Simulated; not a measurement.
# CaF2 (Fluorite, Fm-3m): the dielectric response against the k mesh, part 2 of 2

Aim: how dense a k mesh do ε∞ and the zone-centre modes of CaF2 (Fluorite, Fm-3m) need?

DFT LDA, scalar-relativistic, plane waves, PAW; PAW set soft_1.

So far. Step 3 (Tight relaxation): The forces vanish by symmetry and the pressure is -0.009 GPa, within the tolerances set. The cell now holds 12.59 Å³/atom. The relaxed cell has a = 5.326 Å (conventional setting).

**4. Response on one mesh, 4×4×4**

The force constants come from the linear response of the density to a displacement.

The response is solved on 4×4×4 k points.

File input.yaml:

```yaml
crystal:
  lattice:
    - [0.0, 2.6627688143, 2.6627688143]
    - [2.6627688143, 0.0, 2.6627688143]
    - [2.6627688143, 2.6627688143, 0.0]
  atoms:
    - { symbol: F, position: [0.25, 0.25, 0.25] }
    - { symbol: F, position: [0.75, 0.75, 0.75] }
    - { symbol: Ca, position: [0.0, 0.0, 0.0] }
kpoints:
  mp_grid: { grid: [4, 4, 4] }
hamiltonian:
  xc: lda
  pseudopotentials: { kind: paw, paw: { folder: soft_1 }, xc_functional: pbe }
scf:
  occupations: { method: fixed }
output:
  eigenvalues: true
phonons:
  method: dfpt
  dielectric: true
  rigid_motions: translations
  field_mesh: kpoints
```

The run is started by

```sh
$ dft run input.yaml --threads 4 --pin off --max-ram 10240MiB --backend cpu --events-out ev --progress --plain --runs-dir out
```

Numbers of over 12 decimals in the logs are rounded to 6 here.

Log:

```text
[...]
Crystal: 3 atoms, lattice volume = 37.760 Å³
Basis set: ecut = 420 eV, 725 PW (Γ), exchange–correlation on 54×54×54 points (8 copies of the dense FFT grid, shifted against one another)
Bands: 16, of which v1, the nominal top of the filled ones, is band 12 counted from 1 (11 counted from 0)
Symmetry: 48 space group operations
k-points: 18 of 64 (irreducible under 4 space group operations, time reversal used)
[...]
SCF iter   1: F=—  HF=-3370.017242 eV  |F-HF|=—  |Δ(HF+E_count)|=         —  Δρ=1.78e-1  dr2=1.12e1  ethr=3.10e-3  ⟨swp⟩=4.6  Hψ=1465  notcnv=0  defer=33
[...]
SCF iter   9: F=-3366.665352 eV  HF=-3366.665352 eV  |F-HF|=9.09e-12  |Δ(HF+E_count)|=  4.32e-11  Δρ=1.57e-7  dr2=1.03e-11  ethr=1.00e-12  ⟨swp⟩=7.0  Hψ=1660  notcnv=0
SCF 1 converged in 9 iterations: F = -3366.665352 eV  dr2 = 1.03e-11
[...]
NSCF: frozen V_eff on 1 k-points
DFPT response loops at Γ: preconditioner auto → none (the input reference at scf.mixing.eps_inf says where Resta's filter doesn't serve); β = 0.50; Broyden in place of MSR1
SCF converged after 9 iterations
Free energy (F): -3366.665352 eV
[...]
Internal energy: -3366.665352 eV  (E = F + TS)
E sigma→0 (E₀):  -3366.665352 eV
Fermi energy:    3.664387 eV
[...]
--- Band table (eV; the first three rows and the last of 18) ---
  k-point 0: bands = [... 8 lower, 1.2480, 3.3925, 3.3925, 3.3925, 11.0432, 12.9857, 12.9857, 15.4658]
  k-point 1: bands = [... 8 lower, 1.7777, 2.7607, 3.1070, 3.1070, 12.3836, 13.1244, 13.1244, 15.0116]
  k-point 2: bands = [... 8 lower, 2.2485, 2.2964, 2.7645, 2.7645, 13.2500, 13.2500, 13.8250, 14.3497]
  k-point 17: bands = [... 8 lower, 2.5205, 2.5205, 3.3391, 3.5611, 12.1030, 13.6813, 13.9825, 13.9825]
--- Phonons (Γ-DFPT): 2 representative perturbations + reference, on 18 of 64 k-points (Σ response iterations 7) ---
  k mesh reduced under 4 symmetry operations, with k and −k counted as one. Each operation leaves every solved perturbation unchanged. A smaller set is not considered because the run solves the response to a homogeneous field
  ASR residual: 8.162e-5 → 0.000e0 eV/Å²; symmetrization residual: 1.913e-7 eV/Å²
  ASR residual per site (eV/Å²): 8.16e-5 8.16e-5 6.46e-6
  Γ frequencies (cm⁻¹): 0.00 0.00 0.00 277.86 277.86 277.86 338.79 338.79 338.79
  ε∞ (high-frequency dielectric tensor):
        2.364724     0.000000    -0.000000
        0.000000     2.364724     0.000000
        0.000000    -0.000000     2.364724
  ε⁰ (static dielectric tensor: ions relaxed, cell fixed):
        7.266310     0.000000     0.000000
        0.000000     7.266310     0.000000
        0.000000     0.000000     7.266310
  ε⁰ − ε∞ (ionic part):
        4.901586     0.000000     0.000000
        0.000000     4.901586     0.000000
        0.000000     0.000000     4.901586
  softest optical mode at Γ: 277.86 cm⁻¹; the repairs (sum rule, projections) moved no ω² at Γ by more than (1.09 cm⁻¹)²
  Born effective charges Z* (e; rows j = field, columns β = displacement):
    site 0:
        -1.19000    0.00000   -0.00000
        -0.00000   -1.19000   -0.00000
         0.00000    0.00000   -1.19000
    site 1:
        -1.19000   -0.00000    0.00000
        -0.00000   -1.19000   -0.00000
         0.00000    0.00000   -1.19000
    site 2:
         2.38000    0.00000   -0.00000
         0.00000    2.38000    0.00000
         0.00000   -0.00000    2.38000
  Z* charge neutrality: 7.837e-6 e pre-enforcement
  k-mesh period / interband length: 15.1 Å / 0.81 Å = 18.51 at k = (0.0000, 0.0000, 0.0000), direct gap 7.651 eV — 14 or more, which is no proof of convergence
  optical modes at Γ without the LO–TO term, one row a degenerate level:
      ω (cm⁻¹)  modes    IR ((D/Å)²/amu)
        277.86      3            20.1000
        338.79      3             0.0000
  optical modes at Γ + LO–TO along q̂ = [1.0000, 0.0000, 0.0000]:
      ω (cm⁻¹)  modes    IR ((D/Å)²/amu)
        277.86      2            13.4000
        338.79      3             0.0000
        487.08      1             6.7000
  optical modes at Γ + LO–TO along q̂ = [0.0000, 1.0000, 0.0000]:
      ω (cm⁻¹)  modes    IR ((D/Å)²/amu)
        277.86      2            13.4000
        338.79      3             0.0000
        487.08      1             6.7000
  optical modes at Γ + LO–TO along q̂ = [0.0000, 0.0000, 1.0000]:
      ω (cm⁻¹)  modes    IR ((D/Å)²/amu)
        277.86      2            13.4000
        338.79      3             0.0000
        487.08      1             6.7000
```

The job ended after 1.6 s (4 threads of AMD EPYC 7B13 (Zen 3), shared host; peak memory 0.42 GiB; 5.2 s of CPU time).

Numbers from this step:

```
sum-rule residual before enforcement                    : 8.16e-5 eV/Å²
miss of the charge sum rule                             : 7.84e-6 e
point group                                             : m-3m
highest optical mode at the zone centre (no LO-TO term) : 338.8 cm⁻¹
lowest optical zone-centre mode                         : 277.9 cm⁻¹
mean high-frequency dielectric constant                 : 2.365
largest Born charge (third of the trace)                : 2.38 e
mean static dielectric constant                         : 7.266
top of the zone-centre spectrum with the field          : 487.1 cm⁻¹
```

Without the LO-TO term the lowest optical mode is real, 278 cm⁻¹, and the highest lies at 338.8 cm⁻¹.

**5. Response on one mesh, 16×16×16**

The response is solved on 16×16×16 k points.

input.yaml: that of step 4 with these lines changed.

```diff
@@ -10,3 +10,3 @@
 kpoints:
-  mp_grid: { grid: [4, 4, 4] }
+  mp_grid: { grid: [16, 16, 16] }
 hamiltonian:
```

Log:

```text
[...]
Crystal: 3 atoms, lattice volume = 37.760 Å³
Basis set: ecut = 420 eV, 725 PW (Γ), exchange–correlation on 54×54×54 points (8 copies of the dense FFT grid, shifted against one another)
Bands: 16, of which v1, the nominal top of the filled ones, is band 12 counted from 1 (11 counted from 0)
Symmetry: 48 space group operations
k-points: 621 of 4096 (irreducible under 4 space group operations, time reversal used)
[...]
optical modes at Γ + LO–TO along q̂ = [1.0000, 0.0000, 0.0000]:
      ω (cm⁻¹)  modes    IR ((D/Å)²/amu)
[...]
optical modes at Γ + LO–TO along q̂ = [0.0000, 1.0000, 0.0000]:
      ω (cm⁻¹)  modes    IR ((D/Å)²/amu)
[...]
486.76      1             6.7009
  optical modes at Γ + LO–TO along q̂ = [0.0000, 0.0000, 1.0000]:
      ω (cm⁻¹)  modes    IR ((D/Å)²/amu)
        277.86      2            13.4019
        338.81      3             0.0000
        486.76      1             6.7009
[key lines of the parts left out:]
SCF converged after 9 iterations
Free energy (F): -3366.665175 eV
Fermi energy:    3.664264 eV
```

It took 36 s on 4 threads; peak memory 1.5 GiB.

Numbers from this step:

```yaml
sum_rule_residual_before_enforcement: 7.44e-5 eV/Å²
miss_of_the_charge_sum_rule: 1.68e-5 e
mean_high_frequency_dielectric_constant: 2.370
largest_born_charge_third_of_the_trace: 2.380 e
mean_static_dielectric_constant: 7.272
top_of_the_zone_centre_spectrum_with_the_field: 486.8 cm⁻¹
```

Without the LO-TO term the lowest optical mode is real, 278 cm⁻¹, and the highest lies at 338.8 cm⁻¹.

**6. All members side by side**

The members are set side by side, also those not shown above.

One cell throughout; the field response is solved on the k mesh of the run itself. The response against the k mesh:

```csv
k divisions along a1,ε∞,ε0,"largest Born charge in size, a third of the trace (e)","top mode with the field, highest of q along x, y and z (cm⁻¹)",mode 7 T2g (cm⁻¹)
4,2.365,7.266,2.38,487.1,338.8
6,2.369,7.272,2.38,486.8,338.8
8,2.37,7.272,2.38,486.8,338.8
10,2.37,7.272,2.38,486.8,338.8
12,2.37,7.272,2.38,486.8,338.8
14,2.37,7.272,2.38,486.8,338.8
16,2.37,7.272,2.38,486.8,338.8
```

**7. Results**

```yaml
members: 7
last_mode_of_the_table_no_lo_to_term_4_k_divisions: 338.8 cm⁻¹
last_mode_of_the_table_no_lo_to_term_16_k_divisions: 338.8 cm⁻¹
```

What this shows: ε∞ goes from 2.36 at 4 divisions to 2.37 at 16; from 4 divisions on it stays within 1 % of the last value. The highest mode without the field stays within 1 cm⁻¹ of its last value from 4 divisions on. The top mode with the field moves by -0.3 cm⁻¹ over the series. These are harmonic frequencies at zero temperature: anharmonic shifts, linewidths and thermal expansion are left out. The PAW files were made for PBE; the program adapts parts of them to the functional of the run, but their partial waves stay those of PBE, an approximation that was not tested in this session. Only the zone centre was solved, so an instability at another wavevector cannot show here.

[Logs are printed without paths, hosts, clocks, repeated set-up lines and the standing remarks that a program may print on its own settings, such as how far it seeks lower states.]

[Hosts, paths, dates, database ids (printed as entryN), source tags and the programs' standing remarks are cut or masked in the printed files.]
